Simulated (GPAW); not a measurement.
# Cost against accuracy in the optics of BeSe

Aim: to see which settings the spectrum of BeSe depends on, and what each costs. The cell comes from an older database entry, whose edges can differ from later determinations, mostly by under a per cent.

Program: GPAW 26.7.0. Level of theory: DFT, PBE, plane-wave PAW (GPAW data sets), scalar-relativistic, RPA, optical limit. Results are calculated unless marked as measured.

The database entry behind the starting cell differs from later determinations by our own check (about 1.3 % short), so it need not match the best structure at ambient conditions.

**1. The starting structure**

Symmetry: F-43m, No. 216, cubic system. The conventional cell has a = 5.070 Å, b = 5.070 Å, c = 5.070 Å, α = 90.00°, β = 90.00°, γ = 90.00°. Nearest to Se lie 4 Be at 2.20 Å. Nearest to Be lie 4 Se at 2.20 Å. Farther neighbours and most contacts between anions are not listed.

**2. Ground state**

First the ground state: is it a metal or has it a gap?

This step: DFT, PBE, plane-wave PAW (GPAW data sets), scalar-relativistic, ground state (GPAW 26.7.0).

File gs.py:

```python
from ase import Atoms
from ase.dft.bandgap import bandgap
from gpaw import GPAW, PW, FermiDirac

atoms = Atoms(['Se', 'Be'],
              cell=[[0.00000000, 2.53500000, 2.53500000],
                    [2.53500000, 0.00000000, 2.53500000],
                    [2.53500000, 2.53500000, 0.00000000]],
              scaled_positions=[[0.75000000, 0.75000000, 0.75000000],
                                [0.00000000, 0.00000000, 0.00000000]],
              pbc=[True, True, True])
atoms.calc = GPAW(mode=PW(400), xc='PBE', kpts={'size': (8, 8, 8), 'gamma': True},
                  occupations=FermiDirac(0.05), maxiter=150, txt='gs.txt')
print('energy (eV)', atoms.get_potential_energy())
print('Fermi level (eV)', atoms.calc.get_fermi_level())
print('valence electrons', atoms.calc.get_number_of_electrons())
print('gap (eV)', bandgap(atoms.calc, output=None)[0])
print('direct gap (eV)', bandgap(atoms.calc, direct=True, output=None)[0])
atoms.calc.write('gs.gpw')
```

The run is started by

```sh
> OMP_NUM_THREADS=1 python gs.py
```

Numbers of over 12 decimals in the logs are rounded to 6 here.

The program printed:

```text
__  _  _
 | _ |_)|_||  |
 |__||  | ||/\| - 26.7.0

Versions:
  Python: 3.12.14
  ASE:    3.29.0
  Numpy:  2.5.5
  Scipy:  1.18.1
  Libxc:  7.0.0

Input parameters:
  mode=PW(ecut=400.0),
  kpts=MonkhorstPack(size=(8, 8, 8), gamma=True),
  maxiter=150,
  occupations=Occupations(name='fermi-dirac', width=0.05, fixmagmom=False),
  xc=XC(name='PBE')

Diagonalizing LCAO Hamiltonian
Converting LCAO to pw mode

[...]
|          6 |        10.407 |     0.000 |
|          7 |        10.407 |     0.000 |

Gap: 2.528 eV
Transition (v -> c):
  (s=0, k=0, n=3, [0.00, 0.00, 0.00]) -> (s=0, k=24, n=4, [0.50, 0.50, 0.00])
Direct/indirect transitions are different
Direct gap: 4.705 eV
Transition at: (s=0, k=0, n=3, [0.00, 0.00, 0.00])

--- standard output ---
energy (eV) -8.735989
Fermi level (eV) 6.701969
valence electrons 8.0
gap (eV) 2.528309
direct gap (eV) 4.704882
[key lines of the parts left out:]
Converged in 8 steps
Free energy:      -8.735989
dipole moment: (-1.226169, -1.226169, -1.226169)  # |e|*Ang
```

It took 9 s on 1 thread of Intel Xeon Platinum 8488C (Sapphire Rapids), shared host; peak memory 0.12 GiB.

Numbers from this step:

* energy: -8.736 eV
* Fermi energy: 6.702 eV
* gap on the k-mesh: 2.528 eV
* direct gap on the mesh: 4.705 eV
* electrons: 8

There is a gap, 2.53 eV on this mesh (points off the mesh can give less), so no carriers' term is needed.

**3. Bands for the response**

At the fixed density, many empty bands are solved on the mesh of the response, since the spectrum sums over them.

This step: DFT, PBE, plane-wave PAW (GPAW data sets), scalar-relativistic, bands at fixed density (GPAW 26.7.0).

File nscf.py:

```python
from ase.dft.bandgap import bandgap
from gpaw import GPAW, FermiDirac

calc = GPAW('gs.gpw').fixed_density(kpts={'size': (16, 16, 16), 'gamma': True}, nbands=28, convergence={'bands': 22},
                                    occupations=FermiDirac(0.001), txt='nscf.txt')
print('gap (eV)', bandgap(calc, output=None)[0])
print('direct gap (eV)', bandgap(calc, direct=True, output=None)[0])
print('top band over the Fermi level (eV)', min(calc.get_eigenvalues(kpt=k)[21] for k in range(len(calc.get_ibz_k_points()))) - calc.get_fermi_level())
calc.write('full.gpw', mode='all')
```

The run is started by

```sh
> OMP_NUM_THREADS=1 python nscf.py
```

The program printed:

```text
Diagonalizing LCAO Hamiltonian
Converting LCAO to pw mode
convergence criteria:
- Maximum integral of absolute [eigenst]ate change: 4e-08 eV^2 / valence electron
maximum number of iterations: 150

SCF iterations
|iter     |      energy | eigst |  dens |
|iter:   1||             | +3.22 |       |
|iter:   2||             | +1.55 |       |
|iter:   3||             | -0.67 |       |
|iter:   4||             | -2.21 |       |
|iter:   5||             | -3.87 |       |
|iter:   6||             | -5.14 |       |
|iter:   7||             | -6.59 |       |
|iter:   8||             | -7.41c|       |
SCF steps: 8
  __  _  _
 | _ |_)|_||  |
 |__||  | ||/\| - 26.7.0

Versions:
  Python: 3.12.14
  ASE:    3.29.0
  Numpy:  2.5.5
  Scipy:  1.18.1
  Libxc:  7.0.0

Input parameters:
  mode=PW(ecut=400.0),
  convergence={'bands': 22},
  gpts=array([18, 18, 18]),
  kpts=MonkhorstPack(size=(16, 16, 16), gamma=True),
  maxiter=150,
  nbands=28,
  occupations=Occupations(name='fermi-dirac', width=0.001, fixmagmom=False),
  parallel={},
  xc=XC(name='PBE')

--- standard output ---
gap (eV) 2.528309
direct gap (eV) 4.704882
top band over the Fermi level (eV) 27.263437
```

The job ended after 64 s (1 thread; peak memory 0.18 GiB).

**4. Dielectric function, RPA**

Local fields let the induced charge screen the field inside the cell, which as a rule lowers ε, most along directions where the density is uneven.

This step: DFT, PBE, plane-wave PAW (GPAW data sets), scalar-relativistic, RPA, optical limit (GPAW 26.7.0).

File df.py:

```python
from gpaw.response.df import DielectricFunction

df = DielectricFunction('full.gpw', frequencies={'type': 'nonlinear', 'domega0': 0.03, 'omega2': 8},
                        ecut=50,
                        eta=0.05,
                        nbands=22,
                        txt='df.txt')
for direction in ['x']:
    df.get_dielectric_function(xc='RPA', direction=direction, filename=f'df_{direction}.csv')
```

The run is started by

```sh
> OMP_NUM_THREADS=1 python df.py
```

The program printed:

```text
Using integrator: PointIntegrator
NonLinearFrequencyDescriptor(from 0.000 to 49.084 eV, 463 points)
Nonperiodic BCs:  [False False False]
Using integrator: PointIntegrator
NonLinearFrequencyDescriptor(from 0.000 to 49.084 eV, 463 points)
Nonperiodic BCs:  [False False False]

Calculating chi0 body with:
    Ground state adapter containing:
    Number of spins: 1
    Number of kpoints: 4096
    Number of irreducible kpoints: 145
    Number of completely occupied states: 4
    Number of partially occupied states: 4

    Linear response parametrization:
    q_c: [0.0, 0.0, 0.0]
[...]
Calculating chi0 optical extensions with:
    Ground state adapter containing:
    Number of spins: 1
    Number of kpoints: 4096
    Number of irreducible kpoints: 145
    Number of completely occupied states: 4
    Number of partially occupied states: 4

    Linear response parametrization:
    Number of frequency points: 463
    Planewave cutoff: 50.0
    Number of bands: 22
    Number of planewaves: 27
    Broadening (eta): 0.05
Integrating chi0 head and wings.

Symmetries of q_c:
    Direct symmetries (Uq -> q): 24
    Indirect symmetries (TUq -> q): 24
In total 48 allowed symmetries.

145 groups of equivalent kpoints. 96.4599609375% reduction.

Integral kind: spectral function wings
```

The job ended after 12 s (1 thread; peak memory 0.19 GiB).

Read-outs, printed or worked out from the files:

```
electronic dielectric constant ε∞, mean over x, y and z (by symmetry where fewer were run) : 5.662
```

The Im ε, E ∥ x has structure finer than the step of the table below, so its rows give means over 0.5 eV, whole bins alone (the curve runs from 0 to 19.9 eV). Peaks (eV: height): 6.33: 21.4, 6.71: 18.4, 7.85: 10.8.

Sum at mesh points, not converged in k; values under the direct gap are tails of Lorentzian lines. The Im ε, E ∥ x by photon energy; means over each step:

photon energy (eV), Im ε, E ∥ x and a bar:
```
      0.5        0.0 
      1.0        0.0 
      1.5        0.0 
      2.0        0.0 
      2.5        0.0 
      3.0        0.1 
      3.5        0.1 
      4.0        0.1 
      4.5        0.4 #
      5.0        3.1 #####
      5.5        8.4 ###############
      6.0       14.2 #########################
      6.5       17.2 ##############################
      7.0       10.3 ##################
      7.5        9.2 ################
      8.0        7.7 ##############
      8.5        6.3 ###########
      9.0        3.7 ######
      9.5        3.9 #######
     10.0        3.4 ######
     10.5        1.7 ###
     11.0        2.2 ####
     11.5        2.1 ####
     12.0        1.6 ###
     12.5        1.4 ##
     13.0        1.4 ##
     13.5        1.2 ##
     14.0        1.0 ##
     14.5        0.9 ##
     15.0        0.8 #
     15.5        0.6 #
     16.0        0.7 #
     16.5        0.6 #
     17.0        0.5 #
     17.5        0.5 #
     18.0        0.5 #
     18.5        0.4 #
     19.0        0.4 #
     19.5        0.5 #
```

**5. Long-range kernel, α = 0.35 with scissors of 1 eV**

The long-range kernel −α/q² adds an attraction of electron and hole with one typed parameter; it suits continuum excitons, not bound series.

This step: DFT, PBE, plane-wave PAW (GPAW data sets), scalar-relativistic, linear-response TDDFT with the long-range kernel, α = 0.35, optical limit (GPAW 26.7.0).

df.py, as its differences from that of step 4:

```diff
@@ -6,4 +6,5 @@
                         nbands=22,
+                        eshift=1,
                         txt='df.txt')
 for direction in ['x']:
-    df.get_dielectric_function(xc='RPA', direction=direction, filename=f'df_{direction}.csv')
+    df.get_dielectric_function(xc='LR0.35', direction=direction, filename=f'df_{direction}.csv')
```

The run is started by

```sh
> OMP_NUM_THREADS=1 python df.py
```

The program printed:

```text
Using integrator: PointIntegrator
NonLinearFrequencyDescriptor(from 0.000 to 49.084 eV, 463 points)
Nonperiodic BCs:  [False False False]
Using integrator: PointIntegrator
NonLinearFrequencyDescriptor(from 0.000 to 49.084 eV, 463 points)
Nonperiodic BCs:  [False False False]

Calculating chi0 body with:
    Ground state adapter containing:
    Number of spins: 1
    Number of kpoints: 4096
    Number of irreducible kpoints: 145
    Number of completely occupied states: 4
    Number of partially occupied states: 4

    Linear response parametrization:
    q_c: [0.0, 0.0, 0.0]
[...]
Calculating chi0 optical extensions with:
    Ground state adapter containing:
    Number of spins: 1
    Number of kpoints: 4096
    Number of irreducible kpoints: 145
    Number of completely occupied states: 4
    Number of partially occupied states: 4

    Linear response parametrization:
    Number of frequency points: 463
    Planewave cutoff: 50.0
    Number of bands: 22
    Number of planewaves: 27
    Broadening (eta): 0.05
Integrating chi0 head and wings.

Symmetries of q_c:
    Direct symmetries (Uq -> q): 24
    Indirect symmetries (TUq -> q): 24
In total 48 allowed symmetries.

145 groups of equivalent kpoints. 96.4599609375% reduction.

Integral kind: spectral function wings
```

It took 12 s on 1 thread; peak memory 0.19 GiB.

This step gave:

- electronic dielectric constant ε∞, mean over x, y and z (by symmetry where fewer were run): 5.659

The Im ε has structure finer than the step of the table below, so its rows give means over 1 eV, whole bins alone (the curve runs from 0 to 19.9 eV). Peaks (eV: height): base run 6.3: 21.4, 6.7: 18.4, 7.8: 10.8; long-range kernel, α = 0.35 with scissors of 1 eV 7.1: 22.7.

The runs together. The Im ε by photon energy; means over each step:

| photon energy (eV) | base run | long-range kernel, α = 0.35 with scissors of 1 eV |
| --- | --- | --- |
| 1 | 0.0105 | 0.00867 |
| 2 | 0.0248 | 0.0197 |
| 3 | 0.0518 | 0.0378 |
| 4 | 0.141 | 0.0771 |
| 5 | 3.32 | 0.234 |
| 6 | 14.2 | 7.71 |
| 7 | 11.4 | 19.8 |
| 8 | 8.00 | 9.18 |
| 9 | 4.28 | 6.35 |
| 10 | 3.17 | 3.41 |
| 11 | 2.03 | 2.63 |
| 12 | 1.72 | 1.80 |
| 13 | 1.36 | 1.51 |
| 14 | 1.01 | 1.23 |
| 15 | 0.772 | 0.925 |
| 16 | 0.674 | 0.714 |
| 17 | 0.524 | 0.632 |
| 18 | 0.485 | 0.498 |
| 19 | 0.432 | 0.463 |

ε∞ stays at 5.66, at about the same cost with the bands' step included (this step alone took 12 s, against 12 s). Kernel and scissors change together here, so their effects are mixed.

**6. Another setting tried**

In this try the input is made faulty on purpose, to show what that does.

This step: DFT, PBE, plane-wave PAW (GPAW data sets), scalar-relativistic, RPA, optical limit (GPAW 26.7.0).

File df.py:

```python
from gpaw.response.df import DielectricFunction

df = DielectricFunction('full.gpw', frequencies={'type': 'nonlinear', 'domega0': 0.03, 'omega2': 8},
                        ecut=50,
                        eta=0.05,
                        nbands=82,
                        txt='df.txt')
for direction in ['x']:
    df.get_dielectric_function(xc='RPA', direction=direction, filename=f'df_{direction}.csv')
```

The run is started by

```sh
> OMP_NUM_THREADS=1 python df.py
```

The program printed:

```text

--- standard output ---
[traceback left out]
AssertionError: (82, 28)
```

Run time: 3.9 s. Hardware: 1 thread; peak memory 0.12 GiB.

The run ended with an error.

The fault put into the input: more bands than the ground-state file holds.

The base run's input doesn't have this fault.

**7. Scissors of 2 eV**

A scissors shift moves all empty bands up rigidly, as a cheap stand-in for the quasiparticle correction.

df.py, as its differences from that of step 6:

```diff
@@ -5,3 +5,4 @@
                         eta=0.05,
-                        nbands=82,
+                        nbands=22,
+                        eshift=2,
                         txt='df.txt')
```

The run is started by

```sh
> OMP_NUM_THREADS=1 python df.py
```

The program printed:

```text
Using integrator: PointIntegrator
NonLinearFrequencyDescriptor(from 0.000 to 49.084 eV, 463 points)
Nonperiodic BCs:  [False False False]
Using integrator: PointIntegrator
NonLinearFrequencyDescriptor(from 0.000 to 49.084 eV, 463 points)
Nonperiodic BCs:  [False False False]

Calculating chi0 body with:
    Ground state adapter containing:
    Number of spins: 1
    Number of kpoints: 4096
    Number of irreducible kpoints: 145
    Number of completely occupied states: 4
    Number of partially occupied states: 4

    Linear response parametrization:
    q_c: [0.0, 0.0, 0.0]
[...]
Calculating chi0 optical extensions with:
    Ground state adapter containing:
    Number of spins: 1
    Number of kpoints: 4096
    Number of irreducible kpoints: 145
    Number of completely occupied states: 4
    Number of partially occupied states: 4

    Linear response parametrization:
    Number of frequency points: 463
    Planewave cutoff: 50.0
    Number of bands: 22
    Number of planewaves: 27
    Broadening (eta): 0.05
Integrating chi0 head and wings.

Symmetries of q_c:
    Direct symmetries (Uq -> q): 24
    Indirect symmetries (TUq -> q): 24
In total 48 allowed symmetries.

145 groups of equivalent kpoints. 96.4599609375% reduction.

Integral kind: spectral function wings
```

The job ended after 16 s (1 thread; peak memory 0.19 GiB).

Numbers from this step:

```
electronic dielectric constant ε∞, mean over x, y and z (by symmetry where fewer were run) : 4.685
```

The Im ε has structure finer than the step of the table below, so its rows give means over 1 eV, whole bins alone (the curve runs from 0 to 19.9 eV). Peaks (eV: height): base run 6.3: 21.4, 6.7: 18.4, 7.8: 10.8; scissors of 2 eV 8.3: 21.1, 8.7: 18.3, 9.9: 11.1.

The runs together. Im ε against photon energy; means over each step:

| photon energy (eV) | base run | scissors of 2 eV |
| --- | --- | --- |
| 1 | 0.0105 | 0.00461 |
| 2 | 0.0248 | 0.0100 |
| 3 | 0.0518 | 0.0176 |
| 4 | 0.141 | 0.0301 |
| 5 | 3.32 | 0.0560 |
| 6 | 14.2 | 0.145 |
| 7 | 11.4 | 3.34 |
| 8 | 8.00 | 14.3 |
| 9 | 4.28 | 11.5 |
| 10 | 3.17 | 8.08 |
| 11 | 2.03 | 4.36 |
| 12 | 1.72 | 3.23 |
| 13 | 1.36 | 2.08 |
| 14 | 1.01 | 1.75 |
| 15 | 0.772 | 1.39 |
| 16 | 0.674 | 1.04 |
| 17 | 0.524 | 0.795 |
| 18 | 0.485 | 0.693 |
| 19 | 0.432 | 0.539 |

ε∞ goes from 5.66 to 4.69, at about the same cost with the bands' step included (this step alone took 16 s, against 12 s).

**8. Fewer bands**

Against step 4, at the same geometry, the band count changes.

How many empty bands does the window need?

df.py, as its differences from that of step 7:

```diff
@@ -5,4 +5,3 @@
                         eta=0.05,
-                        nbands=22,
-                        eshift=2,
+                        nbands=10,
                         txt='df.txt')
```

The run is started by

```sh
> OMP_NUM_THREADS=1 python df.py
```

The program printed:

```text
Using integrator: PointIntegrator
NonLinearFrequencyDescriptor(from 0.000 to 29.873 eV, 392 points)
Nonperiodic BCs:  [False False False]
Using integrator: PointIntegrator
NonLinearFrequencyDescriptor(from 0.000 to 29.873 eV, 392 points)
Nonperiodic BCs:  [False False False]

Calculating chi0 body with:
    Ground state adapter containing:
    Number of spins: 1
    Number of kpoints: 4096
    Number of irreducible kpoints: 145
    Number of completely occupied states: 4
    Number of partially occupied states: 4

    Linear response parametrization:
    q_c: [0.0, 0.0, 0.0]
[...]
Calculating chi0 optical extensions with:
    Ground state adapter containing:
    Number of spins: 1
    Number of kpoints: 4096
    Number of irreducible kpoints: 145
    Number of completely occupied states: 4
    Number of partially occupied states: 4

    Linear response parametrization:
    Number of frequency points: 392
    Planewave cutoff: 50.0
    Number of bands: 10
    Number of planewaves: 27
    Broadening (eta): 0.05
Integrating chi0 head and wings.

Symmetries of q_c:
    Direct symmetries (Uq -> q): 24
    Indirect symmetries (TUq -> q): 24
In total 48 allowed symmetries.

145 groups of equivalent kpoints. 96.4599609375% reduction.

Integral kind: spectral function wings
```

It took 14 s on 1 thread; peak memory 0.19 GiB.

Numbers from this step:

- electronic dielectric constant ε∞, mean over x, y and z (by symmetry where fewer were run): 5.620

The runs together. The Im ε by photon energy; read off at these points:

| photon energy (eV) | base run | fewer bands |
| --- | --- | --- |
| 0.00 | 0 | 0 |
| 0.50 | 0.00498 | 0.00492 |
| 1.00 | 0.0103 | 0.0102 |
| 1.50 | 0.0166 | 0.0164 |
| 2.00 | 0.0243 | 0.0240 |
| 2.50 | 0.0348 | 0.0343 |
| 3.00 | 0.0501 | 0.0495 |
| 3.50 | 0.0754 | 0.0743 |
| 4.00 | 0.125 | 0.124 |
| 4.50 | 0.290 | 0.286 |
| 5.00 | 3.05 | 3.01 |
| 5.50 | 8.55 | 8.34 |
| 6.00 | 13.5 | 13.2 |
| 6.33 | 21.1 | 20.6 |
| 6.50 | 14.8 | 14.6 |
| 6.71 | 18.4 | 18.1 |
| 7.00 | 8.24 | 8.10 |
| 7.50 | 9.15 | 8.92 |
| 7.85 | 10.8 | 10.8 |
| 8.00 | 6.93 | 7.06 |
| 8.50 | 7.49 | 7.58 |
| 9.00 | 3.79 | 3.91 |
| 9.50 | 3.52 | 3.61 |
| 10.00 | 3.97 | 4.23 |
| 10.50 | 1.52 | 1.65 |
| 11.00 | 2.30 | 2.44 |
| 11.50 | 2.15 | 2.31 |
| 12.00 | 1.35 | 1.55 |
| 12.50 | 1.31 | 1.52 |
| 13.00 | 1.52 | - |
| 13.50 | 1.14 | - |
| 14.00 | 1.11 | - |
| 14.50 | 0.921 | - |
| 15.00 | 0.890 | - |
| 15.50 | 0.621 | - |
| 16.00 | 0.749 | - |
| 16.50 | 0.590 | - |
| 17.00 | 0.508 | - |
| 17.50 | 0.556 | - |
| 18.00 | 0.430 | - |
| 18.50 | 0.422 | - |
| 19.00 | 0.367 | - |
| 19.50 | 0.509 | - |

ε∞ goes from 5.66 to 5.62, at about the same cost with the bands' step included (this step alone took 14 s, against 12 s).

The most distinct maxima of the Im ε (base run) lie at 6.33, 6.71 and 7.85 eV, the highest at 6.33 eV. 

**9. Cost and result**

Missteps, static runs and runs along another axis are left out of this table.

Times include the step that made the bands; memory is that of the last step alone.

Times are for 1 thread of Intel Xeon Platinum 8488C (Sapphire Rapids), shared host. Results by setting:

| no. | run | electronic dielectric constant ε∞, mean over x, y and z (by symmetry where fewer were run) | time | memory (GiB) |
| --- | --- | --- | --- | --- |
| 1 | dielectric function, RPA | 5.662 | 77 s | 0.19 |
| 2 | long-range kernel, α = 0.35 with scissors of 1 eV | 5.659 | 76 s | 0.19 |
| 3 | scissors of 2 eV | 4.685 | 80 s | 0.19 |
| 4 | fewer bands | 5.620 | 78 s | 0.19 |

**10. What came out**

```
electronic dielectric constant ε∞, mean over x, y and z (by symmetry where fewer were run) (RPA) : 5.66
```

What this shows: ε∞, missteps apart, moves most in “scissors of 2 eV” (-17 %). It changes by under 1 % in “fewer bands” and “long-range kernel, α = 0.35 with scissors of 1 eV”. On the mesh the gap is 2.53 eV and the least direct gap 4.70 eV, so on this mesh the band edges lie at different points. Across the runs of step 9 the electronic dielectric constant ε∞, mean over x, y and z (by symmetry where fewer were run) runs from 4.69 (scissors of 2 eV) to 5.66 (dielectric function, RPA). In the base spectrum excitons and phonon-assisted transitions are missing; PBE gaps are as a rule too small, which pulls the onset down and ε∞ up. Long-range and bootstrap kernels model the attraction of electron and hole only roughly. In the base run the sum runs over mesh points 0.13 Å⁻¹ apart with no interpolation, so peaks are partly noise of the mesh and static values carry its error. Besides steps told in other documents, this task had 1 run with a known fault of program or setting; those not told in a step above aren't shown.

[Machine, clock and banner lines and Python warnings are left out of the logs.]

[Logs are printed without paths, hosts, clocks, repeated set-up lines and the standing remarks that a program may print on its own settings, such as how far it seeks lower states.]

[Hosts, paths, dates, database ids (printed as entryN), source tags and the programs' standing remarks are cut or masked in the printed files.]
